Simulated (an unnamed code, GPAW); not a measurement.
**TiTeO (model structure): what the settings do to the optical spectrum**

Settings are changed, step by step, from a base run on TiTeO (model structure). The cell was made here by substitution or stacking, whether or not such a phase is known. The cell is first relaxed with the unnamed code.

Main program and level: GPAW 26.7.0; DFT, RPBE, plane-wave PAW (GPAW data sets), scalar-relativistic, RPA, optical limit.

### Step 1. The structure

The cell holds 3 atoms: 1 Te, 1 Ti and 1 O. Cell: a = 3.290 Å, b = 3.290 Å, c = 29.432 Å, α = 90.0°, β = 90.0°, γ = 120.0°. All S replaced by O in a single layer of TiTeS. Vacuum lies along c. The height across the vacuum is the one that the program set for its solve, not the one typed.

### Step 2. Relaxation

The structure was built or cut out here, so it is relaxed before any spectrum is computed.

This step: DFT, RPBE, plane-wave PAW, default files, scalar-relativistic, relaxation (unnamed code).

Input file input.yaml:

```yaml
crystal:
  lattice:
    - [3.2896478995, -5.8e-09, 0.0]
    - [-1.6448239447, 2.8489186533, 0.0]
    - [0.0, 0.0, 19.08473845]
  atoms:
    - { symbol: Te, position: [0.6666666667, 0.3333333333, 0.573778] }
    - { symbol: Ti, position: [0.0, 0.0, 0.48442442] }
    - { symbol: O, position: [0.3333333333, 0.6666666667, 0.426222] }
  periodic: [true, true, false]
kpoints:
  mp_grid: { grid: [8, 8, 1] }
scf:
  occupations: { method: fermi_dirac, width: 0.05 }
hamiltonian:
  xc: rpbe
output:
  forces: true
  stress: true
  write_density: true
  write_potential: true
  elf: true
  volumetric_format: npy
relax:
  f_tol: 0.02
  max_steps: 50
  cell: {}
```

Launch:

```bash
> dft run input.yaml --threads 1 --pin off --max-ram 4096MiB --backend cpu --events-out ev --progress --plain --runs-dir out
```

Numbers of over 12 decimals in the logs are rounded to 6 here.

The program printed:

```text
[...]
F+E_penalty+E_count = -10064.67865570 eV   max|allowed force component| = 8.141e-4 eV/Å   (the final SCF, on the basis selected at the relaxed cell)
  cell:  # Å, volume = 287.3956 Å³
    - [3.357870, -5.9362248359510486e-9, 0]
    - [-1.678935, 2.908000, 0]
    - [0, 0, 29.432135]
  atoms:
    - { symbol: Te, position: [0.666667, 0.333333, 0.374332] }
    - { symbol: Ti, position: [0, 2.9493409954357766e-18, 0.305209] }
    - { symbol: O, position: [0.333333, 0.666667, 0.283008] }
[key lines of the parts left out:]
SCF converged after 7 iterations
Free energy (F): -10064.678656 eV
Fermi energy:    -3.720782 eV
P = ½ c Tr σ = 0.0025 N/m
```

Run time: 59 s. Hardware: 1 thread of Arm Neoverse V1, shared host; peak memory 0.46 GiB.

With the open boundary the program solves in a cell lengthened to 29.4 Å along the normal; volumes below are of that cell.

Step by step:

```csv
step,energy less that of the first step (eV),largest force component (eV/Å),volume (Å³)
1,0.0000,7.3475,275.84
2,-1.2618,1.6243,279.02
3,-1.3892,0.3568,288.15
4,-1.4010,0.0851,286.85
5,-1.4011,0.0807,287.21
6,-1.4014,0.0042,287.06
7*,-1.4051,0.0040,287.06
8,-1.4050,0.0008,287.40
9*,-1.4051,0.0008,287.40
```

Relaxation steps marked * repeat the geometry before them on a plane-wave basis chosen anew for their cell, so energy and pressure can jump there.

Forces are held to the 6 operations that the run works with; a distortion that breaks them can't arise in this run.

```csv
cell as run,before,after,change
a (Å),3.290,3.358,+2.1 %
b (Å),3.290,3.358,+2.1 %
```

The atoms that moved most (Å, along periodic axes as changes of fractional coordinates times the final cell, across vacuum about the mean position):

```csv
atom,dx,dy,dz,length
Ti2,0.000,0.000,-0.262,0.262
O3,0.000,0.000,0.195,0.195
Te1,0.000,0.000,0.067,0.067
```

Final coordinates:

```cif
data_structure
_symmetry_space_group_name_H-M 'P 1'
_symmetry_Int_Tables_number 1
_cell_length_a 3.3579
_cell_length_b 3.3579
_cell_length_c 29.4321
_cell_angle_alpha 90.000
_cell_angle_beta 90.000
_cell_angle_gamma 120.000
_cell_volume 287.40
loop_
_atom_site_label
_atom_site_type_symbol
_atom_site_fract_x
_atom_site_fract_y
_atom_site_fract_z
_atom_site_occupancy
Te1 Te 0.66667 0.33333 0.37433 1
Ti2 Ti 0.00000 0.00000 0.30521 1
O3 O 0.33333 0.66667 0.28301 1
```

The relaxation ends with a largest force component of 8.1e-4 eV/Å.

### Step 3. Ground state

First the ground state: is it a metal or has it a gap?

This step: DFT, RPBE, plane-wave PAW (GPAW data sets), scalar-relativistic, ground state (GPAW 26.7.0).

The cell differs from the one that the last finished run ended in (c 29.432 → 19.085 Å).

Input file gs.py:

```python
from ase import Atoms
from ase.dft.bandgap import bandgap
from gpaw import GPAW, PW, FermiDirac

atoms = Atoms(['Te', 'Ti', 'O'],
              cell=[[3.357869566804, -0.000000005894, 0.000000000000],
                    [-1.678934778297, 2.908000350394, 0.000000000000],
                    [0.000000000000, 0.000000000000, 19.084738450000]],
              scaled_positions=[[0.666666666667, 0.333333333333, 0.570419436900],
                                [1.000000000000, 0.000000000000, 0.463818572700],
                                [0.333333333333, 0.666666666667, 0.429580563100]],
              pbc=[True, True, False])
atoms.calc = GPAW(mode=PW(500), xc='RPBE', kpts={'size': (8, 8, 1), 'gamma': True},
                  occupations=FermiDirac(0.05), maxiter=150, txt='gs.txt')
print('energy (eV)', atoms.get_potential_energy())
print('Fermi level (eV)', atoms.calc.get_fermi_level())
print('valence electrons', atoms.calc.get_number_of_electrons())
print('gap (eV)', bandgap(atoms.calc, output=None)[0])
print('direct gap (eV)', bandgap(atoms.calc, direct=True, output=None)[0])
atoms.calc.write('gs.gpw')
```

Launch:

```bash
> OMP_NUM_THREADS=1 python gs.py
```

The program printed:

```text
__  _  _
 | _ |_)|_||  |
 |__||  | ||/\| - 26.7.0

Versions:
  Python: 3.12.14
  ASE:    3.29.0
  Numpy:  2.5.5
  Scipy:  1.18.1
  Libxc:  7.0.0

Input parameters:
  mode=PW(ecut=500.0),
  kpts=MonkhorstPack(size=(8, 8, 1), gamma=True),
  maxiter=150,
  occupations=Occupations(name='fermi-dirac', width=0.05, fixmagmom=False),
  xc=XC(name='RPBE')

Diagonalizing LCAO Hamiltonian
Converting LCAO to pw mode

[...]
|          0 |       -58.738 |     2.000 |
|        ... |               |           |
|          2 |       -34.886 |     2.000 |
|          3 |       -34.869 |     2.000 |
[...]
|         17 |         3.436 |     0.000 |
|         18 |         3.436 |     0.000 |

No gap
No difference between direct/indirect transitions
vacuum-level: 3.462  # V

--- standard output ---
energy (eV) -18.622310
Fermi level (eV) -0.274750
valence electrons 24.0
gap (eV) 0.0
direct gap (eV) 0.0
[key lines of the parts left out:]
Converged in 15 steps
Free energy:     -18.628949
dipole moment: (19.273470, -11.127597, -0.029789)  # |e|*Ang
```

This run has no spin polarisation, although Ti can carry a moment.

Read-outs, printed or worked out from the files:

| Property | Result |
| --- | --- |
| energy | -18.62 eV |
| Fermi energy | -0.2748 eV |
| electrons | 24 |

There are states at the Fermi level within the smearing, so the occupations stay smeared and the carriers get a Drude term.

### Step 4. Bands for the response

The response needs many more empty bands than the density does.

This step: DFT, RPBE, plane-wave PAW (GPAW data sets), scalar-relativistic, bands at fixed density (GPAW 26.7.0).

Input file nscf.py:

```python
from ase.dft.bandgap import bandgap
from gpaw import GPAW, FermiDirac

calc = GPAW('gs.gpw').fixed_density(kpts={'size': (30, 30, 1), 'gamma': True}, nbands=52, convergence={'bands': 46},
                                    occupations=FermiDirac(0.05), txt='nscf.txt')
print('gap (eV)', bandgap(calc, output=None)[0])
print('direct gap (eV)', bandgap(calc, direct=True, output=None)[0])
print('top band over the Fermi level (eV)', min(calc.get_eigenvalues(kpt=k)[45] for k in range(len(calc.get_ibz_k_points()))) - calc.get_fermi_level())
calc.write('full.gpw', mode='all')
```

Launch:

```bash
> OMP_NUM_THREADS=1 python nscf.py
```

The program printed:

```text
Diagonalizing LCAO Hamiltonian
Converting LCAO to pw mode
convergence criteria:
- Maximum integral of absolute [eigenst]ate change: 4e-08 eV^2 / valence electron
maximum number of iterations: 150

SCF iterations
|iter     |      energy | eigst |  dens |
|iter:   1||             | +3.46 |       |
|iter:   2||             | +2.06 |       |
|iter:   3||             | +1.14 |       |
[...]
|iter:  13||             | -6.57 |       |
|iter:  14||             | -7.19 |       |
|iter:  15||             | -7.74c|       |
SCF steps: 15
  __  _  _
 | _ |_)|_||  |
 |__||  | ||/\| - 26.7.0

Versions:
  Python: 3.12.14
  ASE:    3.29.0
  Numpy:  2.5.5
  Scipy:  1.18.1
  Libxc:  7.0.0

Input parameters:
  mode=PW(ecut=500.0),
  convergence={'bands': 46},
  gpts=array([ 18,  18, 100]),
  kpts=MonkhorstPack(size=(30, 30, 1), gamma=True),
  maxiter=150,
  nbands=52,
  occupations=Occupations(name='fermi-dirac', width=0.05, fixmagmom=False),
  parallel={},
  xc=XC(name='RPBE')

--- standard output ---
gap (eV) 0.0
direct gap (eV) 0.0
top band over the Fermi level (eV) 16.587578
```

### Step 5. Dielectric function, RPA

Transitions between filled and empty bands, summed over the zone, give the optical response, so mesh, band count and broadening shape it.

The induced potential is part of this response.

This step: DFT, RPBE, plane-wave PAW (GPAW data sets), scalar-relativistic, RPA, optical limit (GPAW 26.7.0).

Input file df.py:

```python
from gpaw.response.df import DielectricFunction

df = DielectricFunction('full.gpw', frequencies={'type': 'nonlinear', 'domega0': 0.03, 'omega2': 8},
                        ecut=30,
                        eta=0.2,
                        nbands=46,
                        truncation='2D',
                        rate=0.03,
                        txt='df.txt')
for direction in ['x', 'z']:
    df.get_polarizability(xc='RPA', direction=direction, filename=f'df_{direction}.csv')
```

Launch:

```bash
> OMP_NUM_THREADS=1 python df.py
```

The program printed:

```text
Using integrator: PointIntegrator
NonLinearFrequencyDescriptor(from 0.000 to 78.754 eV, 518 points)
Nonperiodic BCs:  [False False  True]
Using integrator: PointIntegrator
NonLinearFrequencyDescriptor(from 0.000 to 78.754 eV, 518 points)
Nonperiodic BCs:  [False False  True]
Using integrator: PointIntegrator

Calculating chi0 body with:
    Ground state adapter containing:
    Number of spins: 1
    Number of kpoints: 900
    Number of irreducible kpoints: 91
    Number of completely occupied states: 10
    Number of partially occupied states: 14

[...]
Integral kind: spectral function wings

Calculating drude chi0 with:
    Number of frequency points:518
    Plasma frequency decay rate: 0.03 eV

    Ground state adapter containing:
    Number of spins: 1
    Number of kpoints: 900
    Number of irreducible kpoints: 91
    Number of completely occupied states: 10
    Number of partially occupied states: 14

Symmetries of q_c:
    Direct symmetries (Uq -> q): 6
    Indirect symmetries (TUq -> q): 6
In total 12 allowed symmetries.

91 groups of equivalent kpoints. 89.888889% reduction.

Integral kind: intraband
Plasma frequency:
[[1.01-0.j 0.  +0.j 0.  -0.j]
 [0.  +0.j 1.01-0.j 0.  -0.j]
 [0.  -0.j 0.  +0.j 0.01-0.j]]
```

Numbers from this step:

| Property | Result |
| --- | --- |
| strongest absorbance peak | 7.660 eV |
| peak absorbance | 13.44 % |

Table of absorbance of the free sheet, E ∥ x by photon energy; read off at these points:

```csv
photon energy (eV),"absorbance of the free sheet, E ∥ x (%)"
0.50,2.13
1.00,6.79
1.50,7.18
1.84,10.7
2.00,9.80
2.50,6.62
3.00,8.02
3.50,8.18
3.59,8.35
4.00,6.51
4.50,7.41
4.70,8.61
5.00,8.30
5.50,7.75
6.00,6.56
6.50,7.76
7.00,10.3
7.50,13.3
7.67,13.4
8.00,11.7
8.50,8.62
9.00,6.32
9.50,6.05
10.00,4.96
10.50,4.87
11.00,4.63
11.50,4.83
12.00,4.36
12.50,4.04
13.00,3.86
13.50,3.98
14.00,3.91
14.50,3.77
15.00,3.99
15.50,3.73
16.00,3.39
16.50,3.40
```

The most distinct maxima of the absorbance of the free sheet, E ∥ x lie at 1.84, 3.59, 4.70 and 7.67 eV, the highest at 7.67 eV.

### Step 6. Tetrahedron sum

Tetrahedron integration interpolates energies linearly between mesh points.

Changes to df.py since step 5:

```diff
@@ -7,5 +7,6 @@
                         truncation='2D',
+                        integrationmode='tetrahedron integration',
                         rate=0.03,
                         txt='df.txt')
-for direction in ['x', 'z']:
+for direction in ['x']:
     df.get_polarizability(xc='RPA', direction=direction, filename=f'df_{direction}.csv')
```

Launch:

```bash
> OMP_NUM_THREADS=1 python df.py
```

The program printed:

```text
Using integrator: TetrahedronIntegrator
NonLinearFrequencyDescriptor(from 0.000 to 78.754 eV, 518 points)
Nonperiodic BCs:  [False False  True]
Using integrator: TetrahedronIntegrator
NonLinearFrequencyDescriptor(from 0.000 to 78.754 eV, 518 points)
Nonperiodic BCs:  [False False  True]
Using integrator: TetrahedronIntegrator

Calculating chi0 body with:
    Ground state adapter containing:
    Number of spins: 1
    Number of kpoints: 900
    Number of irreducible kpoints: 91
    Number of completely occupied states: 10
    Number of partially occupied states: 14

[...]
In total 12 allowed symmetries.

91 groups of equivalent kpoints. 89.888889% reduction.

Calculating drude chi0 with:
    Number of frequency points:518
    Plasma frequency decay rate: 0.03 eV

    Ground state adapter containing:
    Number of spins: 1
    Number of kpoints: 900
    Number of irreducible kpoints: 91
    Number of completely occupied states: 10
    Number of partially occupied states: 14

Symmetries of q_c:
    Direct symmetries (Uq -> q): 6
    Indirect symmetries (TUq -> q): 6
In total 12 allowed symmetries.

91 groups of equivalent kpoints. 89.888889% reduction.

Plasma frequency:
[[0.93+0.j 0.  +0.j 0.  +0.j]
 [0.  +0.j 0.93-0.j 0.  -0.j]
 [0.  -0.j 0.  +0.j 0.01+0.j]]
```

Read-outs, printed or worked out from the files:

- strongest absorbance peak: 7.759 eV
- peak absorbance: 12.65 %

The tetrahedron sum gives smoother curves; where it departs from the point sum, at least one of the two isn't converged on this mesh.

The runs together. The absorbance of the free sheet by photon energy; read off at these points:

```csv
photon energy (eV),base run (%),tetrahedron sum (%)
0.50,2.13,2.27
1.00,6.79,7.45
1.50,7.18,7.35
1.84,10.7,10.4
1.88,10.6,10.4
2.00,9.80,9.77
2.50,6.62,7.10
3.00,8.02,8.10
3.50,8.18,8.31
3.59,8.35,8.38
4.00,6.51,6.77
4.50,7.41,7.72
4.70,8.61,8.76
5.00,8.30,8.46
5.50,7.75,7.64
6.00,6.56,6.67
6.50,7.76,6.87
7.00,10.3,7.76
7.50,13.3,11.8
7.67,13.4,12.5
7.79,13.1,12.6
8.00,11.7,12.0
8.50,8.62,9.16
9.00,6.32,6.81
9.50,6.05,5.72
10.00,4.96,5.35
10.50,4.87,4.96
11.00,4.63,4.91
11.50,4.83,4.91
12.00,4.36,4.61
12.50,4.04,4.13
13.00,3.86,4.08
13.50,3.98,4.21
14.00,3.91,3.89
14.50,3.77,3.74
15.00,3.99,3.87
15.50,3.73,3.63
16.00,3.39,3.42
16.50,3.40,3.35
```

The strongest peak goes from 7.66 to 7.76 eV.

### Step 7. Another setting tried

In this try the input is made faulty on purpose, to show what that does.

Changes to df.py since step 6:

```diff
@@ -4,6 +4,5 @@
                         ecut=30,
-                        eta=0.2,
+                        eta=2.0,
                         nbands=46,
                         truncation='2D',
-                        integrationmode='tetrahedron integration',
                         rate=0.03,
```

Launch:

```bash
> OMP_NUM_THREADS=1 python df.py
```

The program printed:

```text
Using integrator: PointIntegrator
NonLinearFrequencyDescriptor(from 0.000 to 78.754 eV, 518 points)
Nonperiodic BCs:  [False False  True]
Using integrator: PointIntegrator
NonLinearFrequencyDescriptor(from 0.000 to 78.754 eV, 518 points)
Nonperiodic BCs:  [False False  True]
Using integrator: PointIntegrator

Calculating chi0 body with:
    Ground state adapter containing:
    Number of spins: 1
    Number of kpoints: 900
    Number of irreducible kpoints: 91
    Number of completely occupied states: 10
    Number of partially occupied states: 14

    Linear response parametrization:
    q_c: [0.0, 0.0, 0.0]
    Number of frequency points: 518
    Planewave cutoff: 30.0
    Number of bands: 46
    Number of planewaves: 83
    Broadening (eta): 2.0

Integrating chi0 body.

Symmetries of q_c:
    Direct symmetries (Uq -> q): 6
    Indirect symmetries (TUq -> q): 6
In total 12 allowed symmetries.

91 groups of equivalent kpoints. 89.888889% reduction.

Integral kind: spectral function

Calculating chi0 optical extensions with:
    Ground state adapter containing:
    Number of spins: 1
    Number of kpoints: 900
    Number of irreducible kpoints: 91
    Number of completely occupied states: 10
    Number of partially occupied states: 14

    Linear response parametrization:
    Number of frequency points: 518
    Planewave cutoff: 30.0
    Number of bands: 46
    Number of planewaves: 83
    Broadening (eta): 2.0
Integrating chi0 head and wings.

Symmetries of q_c:
    Direct symmetries (Uq -> q): 6
    Indirect symmetries (TUq -> q): 6
In total 12 allowed symmetries.

91 groups of equivalent kpoints. 89.888889% reduction.

Integral kind: spectral function wings

Calculating drude chi0 with:
    Number of frequency points:518
    Plasma frequency decay rate: 0.03 eV

    Ground state adapter containing:
    Number of spins: 1
    Number of kpoints: 900
    Number of irreducible kpoints: 91
    Number of completely occupied states: 10
    Number of partially occupied states: 14

Symmetries of q_c:
    Direct symmetries (Uq -> q): 6
    Indirect symmetries (TUq -> q): 6
In total 12 allowed symmetries.

91 groups of equivalent kpoints. 89.888889% reduction.

Integral kind: intraband
Plasma frequency:
[[1.01-0.j 0.  +0.j 0.  -0.j]
 [0.  +0.j 1.01-0.j 0.  -0.j]
 [0.  -0.j 0.  +0.j 0.01-0.j]]
```

The run finished. A setting was moved off its sound value on purpose, so it serves as a test and not as the result.

The fault put into the input: a broadening of electronvolts.

The base run's input doesn't have this fault.

The strongest peak hardly moves (7.660 to 7.648 eV). The lines are 2 eV wide here and 0.2 eV there, which moves peaks by itself.

The runs together. The absorbance of the free sheet by photon energy; read off at these points:

```csv
photon energy (eV),sound run (%),this run (%)
0.50,2.13,0.599
1.00,6.79,1.36
1.50,7.18,2.50
1.84,10.7,3.26
2.00,9.80,3.59
2.50,6.62,4.48
3.00,8.02,5.15
3.50,8.18,5.65
3.59,8.35,5.73
4.00,6.51,6.03
4.50,7.41,6.34
4.70,8.61,6.46
5.00,8.30,6.62
5.50,7.75,6.87
6.00,6.56,7.12
6.50,7.76,7.39
7.00,10.3,7.64
7.50,13.3,7.78
7.67,13.4,7.79
8.00,11.7,7.73
8.50,8.62,7.50
9.00,6.32,7.15
9.50,6.05,6.75
10.00,4.96,6.36
10.50,4.87,6.02
11.00,4.63,5.72
11.50,4.83,5.45
12.00,4.36,5.21
12.50,4.04,5.00
13.00,3.86,4.81
13.50,3.98,4.65
14.00,3.91,4.50
14.50,3.77,4.37
15.00,3.99,4.24
15.50,3.73,4.11
16.00,3.39,3.99
16.50,3.40,3.86
```

[end of part 1 of 2]

[Machine, clock and banner lines and Python warnings are left out of the logs.]

[Logs are printed without paths, hosts, clocks, repeated set-up lines and the standing remarks that a program may print on its own settings, such as how far it seeks lower states.]

[Hosts, paths, dates, database ids (printed as entryN), source tags and the programs' standing remarks are cut or masked in the printed files.]
